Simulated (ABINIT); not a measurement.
# Li2O (Fm-3m): G0W0 in ABINIT against the plane-wave cutoff, part 2 of 2

Wanted: the cheapest plane-wave cutoff that holds the gap of Li2O (Fm-3m).

ABINIT 10.8.3; LDA and many-body steps on it, plane waves. Known limits of the many-body steps: not at the basis limit; coarse k mesh.

So far. Step 5 (Empty states on the mesh, 4×4×4 mesh, 28 bands): On this mesh the gap is 4.841 eV. Step 6 (Screening, 4×4×4 mesh, 24 bands, screening to 130.6 eV): Local fields lower ε∞ by 8 %. On a Γ-centred mesh this coarse the value itself is usually too large, while a short band sum pulls it down.

**8. Screening, 4×4×4 mesh, 24 bands, screening to 130.6 eV**

This step: RPA screening on LDA, plane waves, norm-conserving pseudopotentials.

Contents of run.abi:

```
acell 3*1.0 Angstrom
rprim 
  0.000000000000 2.305000000000 2.305000000000
  2.305000000000 0.000000000000 2.305000000000
  2.305000000000 2.305000000000 0.000000000000
ntypat 2
znucl 3 8
natom 3
typat 1 1 2
xred 
  0.250000000000 0.250000000000 0.250000000000
  0.750000000000 0.750000000000 0.750000000000
  0.000000000000 0.000000000000 0.000000000000
pp_dirpath "pseudos"
pseudos "Li.upf, O.upf"
ecut 29
ngkpt 4 4 4
nshiftk 1
shiftk 0 0 0
kptopt 1
chksymbreak 0
istwfk *1
occopt 1
irdwfk 1
optdriver 3
nband 24
ecuteps 4.8
inclvkb 2
awtr 1
symchi 1
indata_prefix "in"
outdata_prefix "out"
tmpdata_prefix "tmp"
```

Run with:

```bash
$ OMP_NUM_THREADS=1 mpirun -n 4 abinit run.abi > log
```

Numbers of over 12 decimals in the logs are rounded to 6 here.

What it wrote:

```text
.Version 10.8.3 of ABINIT. v10.8.2 released Aug 2026.

 Symmetries : space group Fm -3 m (#225); Bravais cF (face-center cubic)
[... echo of the input left out ...]
== DATASET  1 ==================================================================
-   mpi_nproc: 4, omp_nthreads: 1 (-1 if OMP is not activated)

--- !DatasetInfo
iteration_state: {dtset: 1, }
dimensions: {natom: 3, nkpt: 8, mband: 24, nsppol: 1, nspinor: 1, nspden: 1, mpw: 1243, }
cutoff_energies: {ecut:  29.0, pawecutdg:  -1.0, }
electrons: {nelect:   1.20000000E+01, charge:   0.00000000E+00, occopt:   1.00000000E+00, tsmear:   1.00000000E-02, }

 SCREENING: Calculation of the susceptibility and dielectric matrices

 Based on a program developped by R.W. Godby, V. Olevano, G. Onida, and L. Reining.
 Incorporated in ABINIT by V. Olevano, G.-M. Rignanese, and M. Torrent.
.Using double precision arithmetic ; gwpc =  8

[... cell and pseudopotentials left out ...]
--------------------------------------------------------------------------------

 ==== K-mesh for the wavefunctions ====
 Number of points in the irreducible wedge :     8
[... list of points left out ...]
 Together with 48 symmetry operations and time-reversal symmetry
 yields    64 points in the full Brillouin Zone.

 ==== Q-mesh for the screening function ====
 Number of points in the irreducible wedge :     8
[... list of points left out ...]
 Together with 48 symmetry operations and time-reversal symmetry
 yields    64 points in the full Brillouin Zone.

 setmesh: FFT mesh size selected  =    24x   24x   24
          total number of points  =        13824

 vcoul_init : cutoff-mode = AUXILIARY_FUNCTION
 q-points for optical limit:   1
     1)      0.000010    0.000020    0.000030

- screening: taking advantage of time-reversal symmetry
- Maximum band index for partially occupied states nbvw = 6
- Remaining bands to be divided among processors   nbcw = 18
- Number of bands treated by each node ~4

 Number of electrons calculated from density =   12.0000; Expected =   12.0000
 average of density, n =  0.072601
 r_s =    1.4870
 omega_plasma =   25.9912 [eV]

 calculating chi0 at frequencies [eV] :
  1    0.000000E+00    0.000000E+00
  2    0.000000E+00    2.599121E+01

--------------------------------------------------------------------------------
  q-point number  1        q = ( 0.000000, 0.000000, 0.000000) [r.l.u.]
--------------------------------------------------------------------------------
[... chi0 elements left out ...]
 For q-point:  0.000010 0.000020 0.000030
  dielectric constant =   2.8214
  dielectric constant without local fields =   3.0551

  Average fulfillment of the sum rule on Im[epsilon] for q-point    1 :     31.97  [%]
[... wings left out ...]
  q-point number  2        q = ( 0.250000, 0.000000, 0.000000) [r.l.u.]
--------------------------------------------------------------------------------
[... chi0 elements left out ...]
  Average fulfillment of the sum rule on Im[epsilon] for q-point    2 :     55.36  [%]

 [... 6 further q-points ...]
```

It took 2.6 s on 4 MPI ranks of Intel Xeon 6975P-C (Granite Rapids), shared host; peak memory 0.1 GiB; 9.5 s of CPU time.

This step gave:

```
ε∞ with local fields, on this mesh, along the program's q direction : 2.821
the same without local fields                                       : 3.055
plasma frequency                                                    : 25.99 eV
plane waves in the screening matrix                                 : 65
```

**9. 29 Ha**

The self-energy is evaluated for the states that the input lists, and the levels follow from it, in one-shot runs by the linearised quasiparticle equation.

This step: G0W0 on LDA, plane waves, norm-conserving pseudopotentials.

run.abi: that of step 8 with these lines changed.

```diff
@@ -24,8 +24,17 @@
 irdwfk 1
-optdriver 3
+optdriver 4
 nband 24
+gwcalctyp 0
+ecutsigx 29
+symsigma 1
+nkptgw 2
+kptgw 
+  0.0000000000 0.0000000000 0.0000000000
+  0.5000000000 0.5000000000 0.0000000000
+bdgw 
+  4 10
+  5 9
 ecuteps 4.8
-inclvkb 2
-awtr 1
-symchi 1
+irdscr 1
+ppmodel 1
 indata_prefix "in"
```

What it wrote:

```text
.Version 10.8.3 of ABINIT. v10.8.2 released Aug 2026.

 Symmetries : space group Fm -3 m (#225); Bravais cF (face-center cubic)
[... echo of the input left out ...]
== DATASET  1 ==================================================================
-   mpi_nproc: 4, omp_nthreads: 1 (-1 if OMP is not activated)

--- !DatasetInfo
iteration_state: {dtset: 1, }
dimensions: {natom: 3, nkpt: 8, mband: 24, nsppol: 1, nspinor: 1, nspden: 1, mpw: 1243, }
cutoff_energies: {ecut:  29.0, pawecutdg:  -1.0, }
electrons: {nelect:   1.20000000E+01, charge:   0.00000000E+00, occopt:   1.00000000E+00, tsmear:   1.00000000E-02, }

 SIGMA: Calculation of the GW corrections

 Based on a program developped by R.W. Godby, V. Olevano, G. Onida, and L. Reining.
 Incorporated in ABINIT by V. Olevano, G.-M. Rignanese, and M. Torrent.
.Using double precision arithmetic ; gwpc =  8

[... cell and pseudopotentials left out ...]
--------------------------------------------------------------------------------

 ==== K-mesh for the wavefunctions ====
 Number of points in the irreducible wedge :     8
[... list of points left out ...]
 Together with 48 symmetry operations and time-reversal symmetry
 yields    64 points in the full Brillouin Zone.

 ==== Q-mesh for screening function ====
 Number of points in the irreducible wedge :     8
[... list of points left out ...]
 Together with 48 symmetry operations and time-reversal symmetry
 yields    64 points in the full Brillouin Zone.

 vcoul_init : cutoff-mode = AUXILIARY_FUNCTION
 q-points for optical limit:   1
     1)      0.000010    0.000020    0.000030
 setmesh: FFT mesh size selected  =    30x   30x   30
          total number of points  =        27000

 Number of electrons calculated from density =   12.0000; Expected =   12.0000
[...]
number of omega for Sigma on real axis              0
 max omega for Sigma on real axis  [eV]           0.00
 zcut for avoiding poles [eV]                     0.10

 EPSILON^-1 parameters (SCR file):
 dimension of the eps^-1 matrix on file             65
 dimension of the eps^-1 matrix used                65
 number of plane-waves for wavefunctions          1243
 number of bands                                    24
 number of q-points in IBZ                           8
 number of frequencies                               2
 number of real frequencies                          1
 number of imag frequencies                          1

 matrix elements of self-energy operator (all in [eV])

 Perturbative Calculation

--- !SelfEnergy_ee
iteration_state: {dtset: 1, }
kpoint     : [   0.000,    0.000,    0.000, ]
spin       : 1
KS_gap     :    5.306
QP_gap     :    7.707
Delta_QP_KS:    2.401
data: !SigmaeeData |
     Band     E0 <VxcDFT>   SigX SigC(E0)      Z dSigC/dE  Sig(E)    E-E0       E
        4   0.573 -19.064 -24.666   4.404   0.791  -0.264 -20.012  -0.948  -0.375
        5   0.573 -19.064 -24.666   4.404   0.791  -0.264 -20.012  -0.948  -0.375
        6   0.573 -19.064 -24.666   4.404   0.791  -0.264 -20.012  -0.948  -0.375
[...]
--- !SelfEnergy_ee
iteration_state: {dtset: 1, }
kpoint     : [   0.500,    0.500,    0.000, ]
spin       : 1
KS_gap     :    6.274
QP_gap     :    8.901
Delta_QP_KS:    2.627
data: !SigmaeeData |
     Band     E0 <VxcDFT>   SigX SigC(E0)      Z dSigC/dE  Sig(E)    E-E0       E
[...]
8  13.904 -12.967  -5.947  -3.973   0.816  -0.225 -10.479   2.488  16.392
        9  13.904 -12.967  -5.947  -3.973   0.816  -0.225 -10.479   2.488  16.392

== END DATASET(S) ==============================================================
================================================================================

 -outvars: echo values of variables after computation  --------
           etotal      0.0000000000E+00
            nband          24
             nkpt           8
          spgroup         225
 [... the other variables as echoed above ...]

 Calculation completed.
```

It took 1.8 s on 4 MPI ranks; peak memory 0.1 GiB.

Numbers from this step:

- G0W0 gap on the points computed: 7.262 eV
- starting gap on the mesh: 4.842 eV
- k of the valence top: 0, 0, 0
- k of the conduction bottom: 0.5, 0.5, 0
- Z at the valence top: 0.791
- Z at the conduction bottom: 0.859
- least direct G0W0 gap on the computed points: 7.706 eV

The gap on the mesh goes from 4.84 eV to 7.26 eV, a correction of +2.42 eV.

**10. Screening, 4×4×4 mesh, 24 bands, screening to 130.6 eV**

This step: RPA screening on LDA, plane waves, norm-conserving pseudopotentials.

run.abi: that of step 9 with these lines changed.

```diff
@@ -15,3 +15,3 @@
 pseudos "Li.upf, O.upf"
-ecut 29
+ecut 36
 ngkpt 4 4 4
@@ -24,17 +24,8 @@
 irdwfk 1
-optdriver 4
+optdriver 3
 nband 24
-gwcalctyp 0
-ecutsigx 29
-symsigma 1
-nkptgw 2
-kptgw 
-  0.0000000000 0.0000000000 0.0000000000
-  0.5000000000 0.5000000000 0.0000000000
-bdgw 
-  4 10
-  5 9
 ecuteps 4.8
-irdscr 1
-ppmodel 1
+inclvkb 2
+awtr 1
+symchi 1
 indata_prefix "in"
```

What it wrote:

```text
.Version 10.8.3 of ABINIT. v10.8.2 released Aug 2026.

 Symmetries : space group Fm -3 m (#225); Bravais cF (face-center cubic)
[... echo of the input left out ...]
== DATASET  1 ==================================================================
-   mpi_nproc: 4, omp_nthreads: 1 (-1 if OMP is not activated)

--- !DatasetInfo
iteration_state: {dtset: 1, }
dimensions: {natom: 3, nkpt: 8, mband: 24, nsppol: 1, nspinor: 1, nspden: 1, mpw: 1724, }
cutoff_energies: {ecut:  36.0, pawecutdg:  -1.0, }
[...]
--------------------------------------------------------------------------------
[... chi0 elements left out ...]
 For q-point:  0.000010 0.000020 0.000030
  dielectric constant =   2.8197
  dielectric constant without local fields =   3.0526

  Average fulfillment of the sum rule on Im[epsilon] for q-point    1 :     31.96  [%]
[... wings left out ...]
  q-point number  2        q = ( 0.250000, 0.000000, 0.000000) [r.l.u.]
--------------------------------------------------------------------------------
[... chi0 elements left out ...]
  Average fulfillment of the sum rule on Im[epsilon] for q-point    2 :     55.36  [%]

 [... 6 further q-points ...]
```

Wall time 2.8 s (4 MPI ranks); peak memory 0.1 GiB; 10 s of CPU time.

Numbers from this step:

| Item | Value |
| --- | --- |
| ε∞ with local fields, on this mesh, along the program's q direction | 2.820 |
| the same without local fields | 3.053 |
| plasma frequency | 25.99 eV |
| plane waves in the screening matrix | 65 |

**11. 36 Ha**

This step: G0W0 on LDA, plane waves, norm-conserving pseudopotentials.

run.abi: that of step 10 with these lines changed.

```diff
@@ -24,8 +24,17 @@
 irdwfk 1
-optdriver 3
+optdriver 4
 nband 24
+gwcalctyp 0
+ecutsigx 36
+symsigma 1
+nkptgw 2
+kptgw 
+  0.0000000000 0.0000000000 0.0000000000
+  0.5000000000 0.5000000000 0.0000000000
+bdgw 
+  4 10
+  5 9
 ecuteps 4.8
-inclvkb 2
-awtr 1
-symchi 1
+irdscr 1
+ppmodel 1
 indata_prefix "in"
```

What it wrote:

```text
.Version 10.8.3 of ABINIT. v10.8.2 released Aug 2026.

 Symmetries : space group Fm -3 m (#225); Bravais cF (face-center cubic)
[... echo of the input left out ...]
== DATASET  1 ==================================================================
-   mpi_nproc: 4, omp_nthreads: 1 (-1 if OMP is not activated)

--- !DatasetInfo
iteration_state: {dtset: 1, }
dimensions: {natom: 3, nkpt: 8, mband: 24, nsppol: 1, nspinor: 1, nspden: 1, mpw: 1724, }
cutoff_energies: {ecut:  36.0, pawecutdg:  -1.0, }
[...]
Band     E0 <VxcDFT>   SigX SigC(E0)      Z dSigC/dE  Sig(E)    E-E0       E
[...]
8  13.891 -12.976  -5.959  -3.972   0.815  -0.227 -10.493   2.482  16.374
        9  13.891 -12.976  -5.959  -3.972   0.815  -0.227 -10.493   2.482  16.374

== END DATASET(S) ==============================================================
================================================================================

 -outvars: echo values of variables after computation  --------
           etotal      0.0000000000E+00
            nband          24
             nkpt           8
          spgroup         225
 [... the other variables as echoed above ...]

 Calculation completed.
```

It took 2.1 s on 4 MPI ranks; peak memory 0.12 GiB.

This step gave:

| Item | Value |
| --- | --- |
| G0W0 gap on the points computed | 7.265 eV |
| starting gap on the mesh | 4.840 eV |
| k of the valence top | 0, 0, 0 |
| k of the conduction bottom | 0.5, 0.5, 0 |
| least direct G0W0 gap on the computed points | 7.712 eV |

Against the run before, the gap moves by +0.003 eV.

**12. Screening, 4×4×4 mesh, 24 bands, screening to 130.6 eV**

This step: RPA screening on LDA, plane waves, norm-conserving pseudopotentials.

run.abi: that of step 11 with these lines changed.

```diff
@@ -15,3 +15,3 @@
 pseudos "Li.upf, O.upf"
-ecut 36
+ecut 45
 ngkpt 4 4 4
@@ -24,17 +24,8 @@
 irdwfk 1
-optdriver 4
+optdriver 3
 nband 24
-gwcalctyp 0
-ecutsigx 36
-symsigma 1
-nkptgw 2
-kptgw 
-  0.0000000000 0.0000000000 0.0000000000
-  0.5000000000 0.5000000000 0.0000000000
-bdgw 
-  4 10
-  5 9
 ecuteps 4.8
-irdscr 1
-ppmodel 1
+inclvkb 2
+awtr 1
+symchi 1
 indata_prefix "in"
```

What it wrote:

```text
.Version 10.8.3 of ABINIT. v10.8.2 released Aug 2026.

 Symmetries : space group Fm -3 m (#225); Bravais cF (face-center cubic)
[... echo of the input left out ...]
== DATASET  1 ==================================================================
-   mpi_nproc: 4, omp_nthreads: 1 (-1 if OMP is not activated)

--- !DatasetInfo
iteration_state: {dtset: 1, }
dimensions: {natom: 3, nkpt: 8, mband: 24, nsppol: 1, nspinor: 1, nspden: 1, mpw: 2421, }
cutoff_energies: {ecut:  45.0, pawecutdg:  -1.0, }
[...]
--------------------------------------------------------------------------------
[... chi0 elements left out ...]
 For q-point:  0.000010 0.000020 0.000030
  dielectric constant =   2.8197
  dielectric constant without local fields =   3.0525

  Average fulfillment of the sum rule on Im[epsilon] for q-point    1 :     31.96  [%]
[... wings left out ...]
  q-point number  2        q = ( 0.250000, 0.000000, 0.000000) [r.l.u.]
--------------------------------------------------------------------------------
[... chi0 elements left out ...]
  Average fulfillment of the sum rule on Im[epsilon] for q-point    2 :     55.36  [%]

 [... 6 further q-points ...]
```

The job ended after 2.6 s (4 MPI ranks; peak memory 0.11 GiB; 9.3 s of CPU time).

Numbers from this step:

```yaml
eps_infinity_with_local_fields_on_this_mesh_along_the_program_s_q_direction: 2.820
the_same_without_local_fields: 3.053
plasma_frequency: 25.99 eV
plane_waves_in_the_screening_matrix: 65
```

**13. 45 Ha**

This step: G0W0 on LDA, plane waves, norm-conserving pseudopotentials.

run.abi: that of step 12 with these lines changed.

```diff
@@ -24,8 +24,17 @@
 irdwfk 1
-optdriver 3
+optdriver 4
 nband 24
+gwcalctyp 0
+ecutsigx 45
+symsigma 1
+nkptgw 2
+kptgw 
+  0.0000000000 0.0000000000 0.0000000000
+  0.5000000000 0.5000000000 0.0000000000
+bdgw 
+  4 10
+  5 9
 ecuteps 4.8
-inclvkb 2
-awtr 1
-symchi 1
+irdscr 1
+ppmodel 1
 indata_prefix "in"
```

What it wrote:

```text
.Version 10.8.3 of ABINIT. v10.8.2 released Aug 2026.

 Symmetries : space group Fm -3 m (#225); Bravais cF (face-center cubic)
[... echo of the input left out ...]
== DATASET  1 ==================================================================
-   mpi_nproc: 4, omp_nthreads: 1 (-1 if OMP is not activated)

--- !DatasetInfo
iteration_state: {dtset: 1, }
dimensions: {natom: 3, nkpt: 8, mband: 24, nsppol: 1, nspinor: 1, nspden: 1, mpw: 2421, }
cutoff_energies: {ecut:  45.0, pawecutdg:  -1.0, }
[...]
Band     E0 <VxcDFT>   SigX SigC(E0)      Z dSigC/dE  Sig(E)    E-E0       E
[...]
8  13.890 -12.976  -5.962  -3.973   0.815  -0.227 -10.497   2.480  16.370
        9  13.890 -12.976  -5.962  -3.973   0.815  -0.227 -10.497   2.480  16.370

== END DATASET(S) ==============================================================
================================================================================

 -outvars: echo values of variables after computation  --------
           etotal      0.0000000000E+00
            nband          24
             nkpt           8
          spgroup         225
 [... the other variables as echoed above ...]

 Calculation completed.
```

Run time: 2.1 s. Hardware: 4 MPI ranks; peak memory 0.15 GiB; 7.5 s of CPU time.

This step gave:

```yaml
g0w0_gap_on_the_points_computed: 7.267 eV
starting_gap_on_the_mesh: 4.841 eV
k_of_the_valence_top: 0, 0, 0
k_of_the_conduction_bottom: 0.5, 0.5, 0
least_direct_g0w0_gap_on_the_computed_points: 7.715 eV
```

Against the run before, the gap moves by +0.002 eV.

**14. Side by side**

Times are wall times on 4 MPI ranks of Intel Xeon 6975P-C (Granite Rapids), shared host, good to a factor of about two. A run's time includes the screening step that it read.

| run | mesh | bands | screening cutoff (eV) | DFT gap (eV) | gap on the mesh (eV) | direct (eV) | ε∞ used | time |
| --- | --- | --- | --- | --- | --- | --- | --- | --- |
| 22 Ha | 4×4×4 | 24 | 130.6 | 4.888 | 7.271 | 7.689 | 2.84 | 3.7 s |
| 29 Ha | 4×4×4 | 24 | 130.6 | 4.842 | 7.262 | 7.706 | 2.82 | 4.4 s |
| 36 Ha | 4×4×4 | 24 | 130.6 | 4.840 | 7.265 | 7.712 | 2.82 | 4.9 s |
| 45 Ha | 4×4×4 | 24 | 130.6 | 4.841 | 7.267 | 7.715 | 2.82 | 4.7 s |

**15. What came out**

```json
{
 "22 Ha": "7.271 eV",
 "29 Ha": "7.262 eV",
 "36 Ha": "7.265 eV",
 "45 Ha": "7.267 eV",
 "known limits": "not at the basis limit; coarse k mesh"
}
```

What this shows: The setting moved: plane-wave cutoff. From 22 Ha to 45 Ha the gap moves by −0.004 eV. It holds to 0.03 eV from 22 Ha on. Bands and screening cutoff are coupled, so a series along one setting does not show full convergence. Bands and cutoff are finite, so the gap is not at the basis limit. The miss can reach some tenths of an eV and take either sign; the mesh is an error of its own. In the G0W0 runs levels were corrected at 2 k points alone, so a gap called «on the mesh» is the least over those, and an edge elsewhere would be missed. The 4×4×4 mesh is coarse for this cell, which bears on the long-range parts of exchange and screening.

[Paths, hosts, dates, memory and timing lines, banners, echoed tables and standing remarks are left out of the program output.]

[Logs are printed without paths, hosts, clocks, repeated set-up lines and the standing remarks that a program may print on its own settings, such as how far it seeks lower states.]

[Runs of the session that timed out or met a known fault of the program may be left out.]

[Hosts, paths, dates, database ids (printed as entryN), source tags and the programs' standing remarks are cut or masked in the printed files.]

[G0W0 gaps are taken among the corrected bands and points alone; a level outside them can change the order at an edge.]

[Where the unnamed code stands beside ABINIT at settings called matched, ABINIT's density can come from a denser mesh and the files from another edition; pairs whose starting gaps differed by over 0.03 eV were left out, so agreement reads better than it is.]
